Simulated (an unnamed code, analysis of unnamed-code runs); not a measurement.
# H_i (bond centre, by Cl) (0) in a 56-atom cell of Li2ZnCl4 (Fd-3m)

Aim: the structure, spin and electronic states of H_i (bond centre, by Cl) in Li2ZnCl4 (Fd-3m) with charge 0. The model is a cell of 56 host atoms with 1 H put in.

Program: the unnamed code. Level of theory: plane-wave PAW DFT, PBEsol; relaxation and single points of a defect supercell. Results are calculated unless marked as measured.

## Step 1: Set-up

The cell holds 57 atoms: 16 Li, 8 Zn, 32 Cl and 1 H. Its edges and angles: a = 10.232 Å, b = 10.232 Å, c = 10.232 Å, α = 90.0°, β = 90.0°, γ = 90.0°. It derives from Li2ZnCl4 (space group Fd-3m). Nearest the centre at fractional (0.314, 0.686, 0.686): H57 at 0.00 Å, Zn22 at 1.14 Å, Cl26 at 1.14 Å, Cl50 at 2.86 Å, Cl54 at 2.86 Å, Cl34 at 2.86 Å, Li1 at 3.30 Å, Li6 at 3.30 Å.

Known beforehand: the electronic dielectric constant, 3.24, and the static one, 8.04, from a response run on this crystal (DFPT, PBEsol) at that run's own cell.

The cell's shortest repeat is 10.2 Å.

Spin is on, and the cell's moment is fixed at 1 μB.

## Step 2: Relaxation, PBEsol

Random displacements of about 0.05 Å break the site symmetry at the start, so that the relaxation can reach a distorted minimum if there is one. Forces are taken at the zone centre alone. The electron count is odd, so at least one spin is unpaired; this run locks the moment at 1 μB.

q0_M1.relax_smeared/input.yaml reads:

```yaml
crystal:
  lattice:
    - [10.23227833, 0.0, 0.0]
    - [0.0, 10.23227833, 0.0]
    - [0.0, 0.0, 10.23227833]
  atoms:
    - { symbol: Li, position: [0.375, 0.375, 0.625] }
    - { symbol: Li, position: [0.375, 0.875, 0.125] }
    - { symbol: Li, position: [0.875, 0.375, 0.125] }
    - { symbol: Li, position: [0.875, 0.875, 0.625] }
    - { symbol: Li, position: [0.375, 0.125, 0.875] }
    - { symbol: Li, position: [0.375, 0.625, 0.375] }
    - { symbol: Li, position: [0.875, 0.125, 0.375] }
    - { symbol: Li, position: [0.875, 0.625, 0.875] }
    - { symbol: Li, position: [0.125, 0.125, 0.625] }
    - { symbol: Li, position: [0.125, 0.625, 0.125] }
    - { symbol: Li, position: [0.625, 0.125, 0.125] }
    - { symbol: Li, position: [0.625, 0.625, 0.625] }
    - { symbol: Li, position: [0.125, 0.375, 0.875] }
    - { symbol: Li, position: [0.125, 0.875, 0.375] }
    - { symbol: Li, position: [0.625, 0.375, 0.375] }
    - { symbol: Li, position: [0.625, 0.875, 0.875] }
    - { symbol: Zn, position: [0.0, 0.0, 0.0] }
    - { symbol: Zn, position: [0.0, 0.5, 0.5] }
    - { symbol: Zn, position: [0.5, 0.0, 0.5] }
    - { symbol: Zn, position: [0.5, 0.5, 0.0] }
    - { symbol: Zn, position: [0.25, 0.25, 0.25] }
    - { symbol: Zn, position: [0.25, 0.75, 0.75] }
    - { symbol: Zn, position: [0.75, 0.25, 0.75] }
    - { symbol: Zn, position: [0.75, 0.75, 0.25] }
    - { symbol: Cl, position: [0.37837204, 0.12162796, 0.12162796] }
    - { symbol: Cl, position: [0.37837204, 0.62162796, 0.62162796] }
    - { symbol: Cl, position: [0.87837204, 0.12162796, 0.62162796] }
    - { symbol: Cl, position: [0.87837204, 0.62162796, 0.12162796] }
    - { symbol: Cl, position: [0.37162796, 0.37162796, 0.87162796] }
    - { symbol: Cl, position: [0.37162796, 0.87162796, 0.37162796] }
    - { symbol: Cl, position: [0.87162796, 0.37162796, 0.37162796] }
    - { symbol: Cl, position: [0.87162796, 0.87162796, 0.87162796] }
    - { symbol: Cl, position: [0.37837204, 0.37837204, 0.37837204] }
    - { symbol: Cl, position: [0.37837204, 0.87837204, 0.87837204] }
    - { symbol: Cl, position: [0.87837204, 0.37837204, 0.87837204] }
    - { symbol: Cl, position: [0.87837204, 0.87837204, 0.37837204] }
    - { symbol: Cl, position: [0.37162796, 0.12837204, 0.62837204] }
    - { symbol: Cl, position: [0.37162796, 0.62837204, 0.12837204] }
    - { symbol: Cl, position: [0.87162796, 0.12837204, 0.12837204] }
    - { symbol: Cl, position: [0.87162796, 0.62837204, 0.62837204] }
    - { symbol: Cl, position: [0.12837204, 0.37162796, 0.62837204] }
    - { symbol: Cl, position: [0.12837204, 0.87162796, 0.12837204] }
    - { symbol: Cl, position: [0.62837204, 0.37162796, 0.12837204] }
    - { symbol: Cl, position: [0.62837204, 0.87162796, 0.62837204] }
    - { symbol: Cl, position: [0.12837204, 0.12837204, 0.87162796] }
    - { symbol: Cl, position: [0.12837204, 0.62837204, 0.37162796] }
    - { symbol: Cl, position: [0.62837204, 0.12837204, 0.37162796] }
    - { symbol: Cl, position: [0.62837204, 0.62837204, 0.87162796] }
    - { symbol: Cl, position: [0.12162796, 0.37837204, 0.12162796] }
    - { symbol: Cl, position: [0.12162796, 0.87837204, 0.62162796] }
    - { symbol: Cl, position: [0.62162796, 0.37837204, 0.62162796] }
    - { symbol: Cl, position: [0.62162796, 0.87837204, 0.12162796] }
    - { symbol: Cl, position: [0.12162796, 0.12162796, 0.37837204] }
    - { symbol: Cl, position: [0.12162796, 0.62162796, 0.87837204] }
    - { symbol: Cl, position: [0.62162796, 0.12162796, 0.87837204] }
    - { symbol: Cl, position: [0.62162796, 0.62162796, 0.37837204] }
    - { symbol: H, position: [0.314138, 0.685862, 0.685862] }
  host:
    repeats: [1, 1, 1]
    atoms:
      - { symbol: Li, position: [0.375, 0.375, 0.625] }
      - { symbol: Li, position: [0.375, 0.875, 0.125] }
      # ... 54 more atoms of the perfect host
basis:
  ecutwfc: 420
  xc_grid: 2
hamiltonian:
  xc: pbesol
  pseudopotentials: { kind: paw, paw: { folder: soft_1 }, xc_functional: pbe }
kpoints:
  mp_grid: { grid: [1, 1, 1] }
magnetization:
  spin_polarized: true
  initial_magnetization: 1
  spin_locking: { lock_magnetization: hard }
scf:
  occupations: { method: fermi_dirac, width: 0.01 }
  max_iter: 100
output:
  forces: true
  charged_corrections:
    epsilon: 3.24
    static_epsilon: 8.04
    defect_position: [0.314138, 0.685862, 0.685862]
relax:
  f_tol: 0.01
  max_steps: 80
  random_displacement: { amplitude: 0.05, seed: 4229 }
checkpoint:
  write: "../q0_M1.relax_smeared.run"
  compress: false
  write_wavefunctions: true
  write_every: 100000
```

Launch:

```console
> dft run input.yaml --threads 4 --pin off --max-ram 7536MiB --backend cpu --events-out ev --progress --plain --runs-dir out
```

Numbers of over 12 decimals in the logs are rounded to 6 here.

What it wrote:

```text
[... repeated set-up lines and file paths are left out, and long positions are rounded to six places ...]
Engine: dft, aarch64-unknown-linux-gnu
Pseudopotentials: kind: paw
Pseudopotential: Li, paw, valence charge 3, recommended cutoff 420 eV (normal), soft_1/Li.paw
Pseudopotential: Zn, paw, valence charge 12, recommended cutoff 420 eV (normal), soft_1/Zn.paw
Pseudopotential: Cl, paw, valence charge 7, recommended cutoff 420 eV (normal), soft_1/Cl.paw
Pseudopotential: H, paw, valence charge 1, recommended cutoff 420 eV (normal), soft_1/H.paw
Functional definition: PBEsol
  exchange = pbesol_x
  correlation = pbesol_c
Crystal: 57 atoms, lattice volume = 1071.315 Å³
Basis set: ecut = 420 eV, 20863 PW (Γ), exchange–correlation on 144×144×144 points (8 copies of the dense FFT grid, shifted against one another)
Bands: 242, of which v1, the nominal top of the filled ones, is band 185 counted from 1 (184 counted from 0)
Symmetry: 1 space group operations
k-points: 1
Non-local potential: Li, projectors of the file, l = 0: 3, l = 1: 2, l = 2: 1
Non-local potential: Zn, projectors of the file, l = 0: 2, l = 1: 2, l = 2: 3, l = 3: 1
Non-local potential: Cl, projectors of the file, l = 0: 2, l = 1: 2, l = 2: 1
Non-local potential: H, projectors of the file, l = 0: 2, l = 1: 1
PAW form: soft (Blöchl's): semilocal exchange-correlation on the pseudo side does not see the compensation charge
PAW frozen core: Zn, regenerated for the run's functional, and the local potential with it (the file was generated under x = pbe(κ = 0.804, μ = 0.219515), c = pbe(β = 0.066725))
PAW frozen core: Cl, regenerated for the run's functional, and the local potential with it (the file was generated under x = pbe(κ = 0.804, μ = 0.219515), c = pbe(β = 0.066725))
PAW one-centre angular grid: Li, 110 points (default); XC on 64 Gauss nodes
PAW one-centre angular grid: Zn, 590 points (default); XC on 64 Gauss nodes
PAW one-centre angular grid: Cl, 110 points (default); XC on 64 Gauss nodes
PAW one-centre angular grid: H, 110 points (default); XC on 64 Gauss nodes
Initial density: superposition of atomic densities (chi_scale 0.1, normalization cell, long waves kept (reshape's long-wave potential 0.14 eV rms))
Starting moments: Σ|m| = 1 μB on 57 of 57 sites
Initial wavefunctions: pseudopotential atomic-orbital guess
Functional: x = pbesol(κ = 0.804, μ = 0.123457), c = pbesol(β = 0.046)
SCF iter   1: F=—  HF=-63551.235643 eV  |F-HF|=—  |Δ(HF+E_count)|=         —  Δρ=4.32e-2 (↑4.19e-2 ↓4.32e-2)  dr2=4.97e1  dr2_m=6.15e-2  M=1.000 μB ∫|m|=1.018 μB  β_m=0.30  ethr=3.10e-3  ⟨swp⟩=8.0  Hψ=2800  notcnv=0  defer=84
preconditioner: auto → Resta (q_TF=auto, 2.284 Å⁻¹)  ε∞=3.3  [insulator: Δε(μ)=0.791 eV  Ē_g=13.773 eV  σ=0.010 eV  W_gap=1.00  n_scr=202 (ndim 8)  ℏωp=20.8 eV  f_vac=0.000  D(μ)=0.00/eV (n_scr^D=0)  ε∞_Penn≈3.3]
spin=Collinear: Resta preconditioning applied to the charge; magnetization (m = ρ↑ − ρ↓) channel mixes plain (no charge-response kernel on spin).
SCF iter   2: F=—  HF=-63537.512819 eV  |F-HF|=—  |Δ(HF+E_count)|=    1.37e1  Δρ=2.00e-2 (↑1.91e-2 ↓2.00e-2)  dr2=1.22e1  dr2_m=3.56e-2  M=1.000 μB ∫|m|=1.023 μB  β_m=0.41  ethr=3.10e-3  ⟨swp⟩=3.0  Hψ=1054  notcnv=0  defer=100
SCF iter   3: F=—  HF=-63533.538880 eV  |F-HF|=—  |Δ(HF+E_count)|=    3.97e0  Δρ=5.10e-3 (↑4.84e-3 ↓5.10e-3)  dr2=1.18e0  dr2_m=8.29e-3  M=1.000 μB ∫|m|=1.058 μB  β_m=0.54  ethr=3.10e-3  ⟨swp⟩=3.0  Hψ=905  notcnv=0  defer=100
SCF iter   4: F=—  HF=-63533.431387 eV  |F-HF|=—  |Δ(HF+E_count)|=   1.07e-1  Δρ=2.04e-3 (↑2.04e-3 ↓1.84e-3)  dr2=1.57e-1  dr2_m=1.28e-3  M=1.000 μB ∫|m|=1.064 μB  β_m=0.77  ethr=3.19e-4  ⟨swp⟩=3.0  Hψ=1196  notcnv=0  defer=100
SCF iter   5: F=—  HF=-63533.547365 eV  |F-HF|=—  |Δ(HF+E_count)|=   1.16e-1  Δρ=1.08e-3 (↑8.73e-4 ↓1.08e-3)  dr2=2.37e-2  dr2_m=1.62e-4  M=1.000 μB ∫|m|=1.078 μB  β_m=0.75  ethr=4.24e-5  ⟨swp⟩=3.0  Hψ=1023  notcnv=0  defer=100
SCF iter   6: F=—  HF=-63533.544746 eV  |F-HF|=—  |Δ(HF+E_count)|=   2.62e-3  Δρ=4.32e-4 (↑4.32e-4 ↓4.19e-4)  dr2=4.31e-3  dr2_m=4.50e-5  M=1.000 μB ∫|m|=1.077 μB  β_m=0.63  ethr=6.41e-6  ⟨swp⟩=3.0  Hψ=960  notcnv=0  defer=100
SCF iter   7: F=—  HF=-63533.543748 eV  |F-HF|=—  |Δ(HF+E_count)|=   9.98e-4  Δρ=2.03e-4 (↑2.03e-4 ↓1.36e-4)  dr2=6.75e-4  dr2_m=1.54e-5  M=1.000 μB ∫|m|=1.077 μB  β_m=0.76  ethr=1.17e-6  ⟨swp⟩=3.0  Hψ=1097  notcnv=0  defer=100
SCF iter   8: F=—  HF=-63533.545038 eV  |F-HF|=—  |Δ(HF+E_count)|=   1.29e-3  Δρ=4.41e-5 (↑3.58e-5 ↓4.41e-5)  dr2=5.16e-5  dr2_m=6.47e-7  M=1.000 μB ∫|m|=1.075 μB  β_m=0.77  ethr=1.83e-7  ⟨swp⟩=3.0  Hψ=694  notcnv=0  defer=100
SCF iter   9: F=—  HF=-63533.545095 eV  |F-HF|=—  |Δ(HF+E_count)|=   5.65e-5  Δρ=2.29e-5 (↑2.29e-5 ↓2.24e-5)  dr2=1.28e-5  dr2_m=2.01e-8  M=1.000 μB ∫|m|=1.075 μB  β_m=0.65  ethr=1.40e-8  ⟨swp⟩=3.0  Hψ=805  notcnv=0  defer=100
SCF iter  10: F=—  HF=-63533.545093 eV  |F-HF|=—  |Δ(HF+E_count)|=   1.46e-6  Δρ=6.17e-6 (↑6.11e-6 ↓6.17e-6)  dr2=1.37e-6  dr2_m=1.76e-8  M=1.000 μB ∫|m|=1.075 μB  β_m=0.69  ethr=6.78e-10  ⟨swp⟩=4.0  Hψ=1834  notcnv=0
SCF iter  11: F=-63533.545095 eV  HF=-63533.545095 eV  |F-HF|=2.65e-7  |Δ(HF+E_count)|=   1.86e-6  Δρ=1.91e-6 (↑1.90e-6 ↓1.91e-6)  dr2=1.63e-7  dr2_m=2.77e-9  M=1.000 μB ∫|m|=1.075 μB  ethr=3.71e-10  ⟨swp⟩=4.0  Hψ=1314  notcnv=0
SCF 1 converged in 11 iterations: F = -63533.545095 eV  dr2 = 1.63e-7
  greatest PAW one-centre occupation: 1.000 electrons in one spin orbital (limit 2), on the Li atom at site 8 (counted from 0), in its partial waves of l = 0
relax step   1: F+E_penalty+E_count = -63533.54509533 eV  Δ(F+E_penalty+E_count) = +0.000e0 eV  max|allowed force component| = 1.329e1 eV/Å  Δτ_max = 0.0000 Å  (11 SCF iters, dr2 threshold 2.50e-6 eV, accepted)
[... the SCF cycles and remarks between the steps are left out from here to the last step ...]
relax step   2: F+E_penalty+E_count = -63537.32771965 eV  Δ(F+E_penalty+E_count) = -3.783e0 eV  max|allowed force component| = 6.087e0 eV/Å  Δτ_max = 0.1845 Å  (6 SCF iters, dr2 threshold 1.00e-4 eV, accepted)
relax step   3: F+E_penalty+E_count = -63539.21872148 eV  Δ(F+E_penalty+E_count) = -1.891e0 eV  max|allowed force component| = 2.181e0 eV/Å  Δτ_max = 0.1947 Å  (6 SCF iters, dr2 threshold 1.00e-4 eV, accepted)
relax step   4: F+E_penalty+E_count = -63539.74801785 eV  Δ(F+E_penalty+E_count) = -5.293e-1 eV  max|allowed force component| = 4.259e-1 eV/Å  Δτ_max = 0.2000 Å  (6 SCF iters, dr2 threshold 1.00e-4 eV, accepted)
relax step   5: F+E_penalty+E_count = -63539.79164517 eV  Δ(F+E_penalty+E_count) = -4.363e-2 eV  max|allowed force component| = 5.518e-2 eV/Å  Δτ_max = 0.0907 Å  (7 SCF iters, dr2 threshold 1.13e-5 eV, accepted)
relax step   6: F+E_penalty+E_count = -63539.79314355 eV  Δ(F+E_penalty+E_count) = -1.498e-3 eV  max|allowed force component| = 1.816e-2 eV/Å  Δτ_max = 0.0175 Å  (7 SCF iters, dr2 threshold 1.90e-7 eV, accepted)
SCF iter   1: F=—  HF=-63539.792337 eV  |F-HF|=—  |Δ(HF+E_count)|=         —  Δρ=8.45e-5 (↑8.45e-5 ↓7.11e-5)  dr2=1.40e-4  dr2_m=9.61e-6  M=1.000 μB ∫|m|=1.061 μB  β_m=0.30  ethr=3.26e-7  ⟨swp⟩=6.5  Hψ=1507  notcnv=0  defer=98
SCF iter   2: F=—  HF=-63539.792339 eV  |F-HF|=—  |Δ(HF+E_count)|=   1.48e-6  Δρ=6.02e-5 (↑6.02e-5 ↓5.01e-5)  dr2=6.76e-5  dr2_m=4.97e-6  M=1.000 μB ∫|m|=1.061 μB  β_m=0.64  ethr=3.80e-8  ⟨swp⟩=2.0  Hψ=654  notcnv=0  defer=98
SCF iter   3: F=—  HF=-63539.793250 eV  |F-HF|=—  |Δ(HF+E_count)|=   9.11e-4  Δρ=8.95e-6 (↑8.39e-6 ↓8.95e-6)  dr2=2.50e-6  dr2_m=4.30e-8  M=1.000 μB ∫|m|=1.061 μB  β_m=0.62  ethr=1.83e-8  ⟨swp⟩=2.0  Hψ=721  notcnv=0  defer=98
SCF iter   4: F=—  HF=-63539.793249 eV  |F-HF|=—  |Δ(HF+E_count)|=   4.92e-7  Δρ=4.68e-6 (↑4.68e-6 ↓4.31e-6)  dr2=7.58e-7  dr2_m=7.23e-9  M=1.000 μB ∫|m|=1.061 μB  β_m=0.63  ethr=6.76e-10  ⟨swp⟩=2.5  Hψ=660  notcnv=0  defer=98
SCF iter   5: F=—  HF=-63539.793249 eV  |F-HF|=—  |Δ(HF+E_count)|=   1.51e-7  Δρ=1.57e-6 (↑1.57e-6 ↓1.52e-6)  dr2=1.26e-7  dr2_m=1.72e-9  M=1.000 μB ∫|m|=1.061 μB  β_m=0.70  ethr=2.05e-10  ⟨swp⟩=2.0  Hψ=648  notcnv=0  defer=98
SCF iter   6: F=-63539.793249 eV  HF=-63539.793249 eV  |F-HF|=3.06e-10  |Δ(HF+E_count)|=   3.19e-9  Δρ=5.01e-7 (↑4.58e-7 ↓5.01e-7)  dr2=1.32e-8  dr2_m=1.61e-10  M=1.000 μB ∫|m|=1.061 μB  ethr=2.71e-11  ⟨swp⟩=4.0  Hψ=1352  notcnv=0
SCF 7 converged in 6 iterations: F = -63539.793249 eV  dr2 = 1.32e-8
relax step   7: F+E_penalty+E_count = -63539.79324903 eV  Δ(F+E_penalty+E_count) = -1.055e-4 eV  max|allowed force component| = 3.251e-3 eV/Å  Δτ_max = 0.0063 Å  (6 SCF iters, accepted)
NSCF: frozen V_eff on 1 k-points
the band table was solved once a step of the walk had ended and its energy, with any forces and stress, was formed, with the checks that follow a solve (2436 applications of the Hamiltonian). They found nothing against the state; [...]
SCF converged after 6 iterations
Stability checked in part: among states of this total moment the steps that led to this state did not find it unstable. No probe was made; neither looks for a lower state of another moment (fixed_total_moment; see scf.lower_state_search)
Magnetization: 1.0000 μB (185.0000 up, 184.0000 down)
Absolute magnetization: 1.0709 μB (∫|ρ↑−ρ↓|, with the PAW one-centre terms)
Spin contamination: 0.0015 ħ² per cell (⟨S²⟩ above its minimum at these occupations)
Per-site moments (μB) at R_I (Å): [(0.00123396, 0.989954), (0.00119585, 1.016859), (0.000152144, 1.036335), [... 54 left out ...]
Free energy (F): -63539.793249 eV
Harris-Foulkes:  -63539.793249 eV  (|F-HF|=3.06e-10)
Internal energy: -63539.793249 eV  (E = F + TS)
E sigma→0 (E₀):  -63539.793249 eV
Fermi energy:    4.761648 (↑ 5.400195, ↓ 3.659219) eV
--- Per-component energies (eV) ---
  E_band       = -2108.136170
  E_kinetic    = 6348.905818
  E_local      = -28128.764770  (includes V_loc(G=0)·N_el)
  E_nonlocal   = 7293.063141
  E_hartree    = 10224.618567
  E_xc         = -4180.002255
  E_vxc        = -4324.180709  (∫ρ·V_xc dr)
  E_paw        = -35790.470646  (= ΣΔE_a)
  E_vpaw       = -3746.404121  (= ΣTr[D̂ρ^β])
  E_aug_tail   = 0.004765  (compensation charges beyond the density's cutoff)
  E_ewald      = -19316.036545
  E_core_change = 8.888677  (= ΣΔE_core)
  E_smearing   = -0.000000  (= −TS)
  E_closure    = 0.000000  (closes the sum)
  Σ components = -63539.793249   (vs F -63539.793249, Δ=0.00e0)
--- Forces (eV/Å), atoms counted from 1 ---
  atom   1  Li    -0.00015793    -0.00013962     0.00002212
  atom   2  Li     0.00014183     0.00035307    -0.00070349
  [... 3 atoms left out ...]
  atom   6  Li     0.00013648     0.00012039    -0.00036048
  [... 5 atoms left out ...]
  atom  12  Li     0.00066858     0.00004538     0.00002850
  [... 9 atoms left out ...]
  atom  22  Zn    -0.00061428     0.00015585     0.00000656
  [... 3 atoms left out ...]
  atom  26  Cl     0.00163785    -0.00195508    -0.00195768
  [... 7 atoms left out ...]
  atom  34  Cl     0.00325138     0.00134983     0.00138193
  [... 11 atoms left out ...]
  atom  46  Cl     0.00033211    -0.00016031     0.00029357
  [... 3 atoms left out ...]
  atom  50  Cl    -0.00075095     0.00049832    -0.00237454
  [... 3 atoms left out ...]
  atom  54  Cl    -0.00076260    -0.00252580     0.00075889
  [... 2 atoms left out ...]
  atom  57  H     -0.00131058     0.00153966     0.00153648
  max |Σ_I F_I| component: 3.13e-5 eV/Å
--- Band table (eV) ---
  k-point 0 ↑: bands = ["-40.6883", "-40.6790", "-40.6788", "-40.6786", [... 234 left out ...] "11.9896", "11.9899", "12.0706", "12.0706"]
  k-point 0 ↓: bands = ["-40.6883", "-40.6789", "-40.6787", "-40.6785", [... 234 left out ...] "12.0219", "12.0223", "12.0779", "12.0779"]
--- Relaxed structure (7 steps of the walk, 7 accepted, 0 SCFs on fresh bases) ---
  F+E_penalty+E_count = -63539.79324903 eV   max|allowed force component| = 3.251e-3 eV/Å
  atoms:
    - { symbol: Li, position: [0.381810, 0.359761, 0.618120] }
    - { symbol: Li, position: [0.374734, 0.878520, 0.130716] }
    [... 3 atoms left out ...]
    - { symbol: Li, position: [0.381759, 0.618019, 0.359892] }
    [... 5 atoms left out ...]
    - { symbol: Li, position: [0.640041, 0.618068, 0.618140] }
    [... 9 atoms left out ...]
    - { symbol: Zn, position: [0.222863, 0.776933, 0.777017] }
    [... 3 atoms left out ...]
    - { symbol: Cl, position: [0.408604, 0.591221, 0.591332] }
    [... 7 atoms left out ...]
    - { symbol: Cl, position: [0.376261, 0.889977, 0.890078] }
    [... 11 atoms left out ...]
    - { symbol: Cl, position: [0.131455, 0.629293, 0.374147] }
    [... 3 atoms left out ...]
    - { symbol: Cl, position: [0.109804, 0.890042, 0.623645] }
    [... 3 atoms left out ...]
    - { symbol: Cl, position: [0.109809, 0.623552, 0.890117] }
    [... 2 atoms left out ...]
    - { symbol: H, position: [0.319266, 0.680443, 0.680527] }
```

Run time: 2.5 min. Hardware: 4 threads of Arm Neoverse N1, shared host; peak memory 1.7 GiB; 9.8 min of CPU time.

The steps of the relaxation:

```csv
step,energy less that of the first step (eV),largest force component (eV/Å)
1,0.0000,13.2870
2,-3.7826,6.0869
3,-5.6736,2.1806
4,-6.2029,0.4259
5,-6.2465,0.0552
6,-6.2480,0.0182
7,-6.2482,0.0033
```

The atoms that moved most (Å, from the sites as typed, ahead of the random displacement):

```csv
atom,dx,dy,dz,length
Cl26,0.309,-0.310,-0.309,0.536
Zn22,-0.278,0.277,0.277,0.480
Li1,0.070,-0.154,-0.070,0.183
Li6,0.069,-0.070,-0.154,0.183
Li12,0.154,-0.069,-0.070,0.183
Cl50,-0.121,0.121,0.021,0.172
Cl54,-0.121,0.021,0.121,0.172
Cl34,-0.022,0.120,0.120,0.172
```

The largest force component ends at 0.0033 eV/Å, within the tolerance of 0.01 eV/Å. The energy fell by 6.25 eV, counted from the randomly displaced start.

Neighbours of H57 at the end:

```csv
atom,distance (Å)
Cl26,1.582
Zn22,1.710
Cl54,3.087
Cl50,3.087
Cl34,3.088
Li6,3.403
Li1,3.404
Li12,3.404
```

(Part 1 of 2 ends here.)

[Logs are printed without paths, hosts, clocks, repeated set-up lines and the standing remarks that a program may print on its own settings, such as how far it seeks lower states.]

[Hosts, paths, dates, database ids (printed as entryN), source tags and the programs' standing remarks are cut or masked in the printed files.]

[A defect's name tells the site on which it was built; relaxed atoms can leave that site.]

[For some hosts the program warned that the k-mesh of the response run may be too coarse for force constants and the static dielectric constant; such warnings are not shown here.]
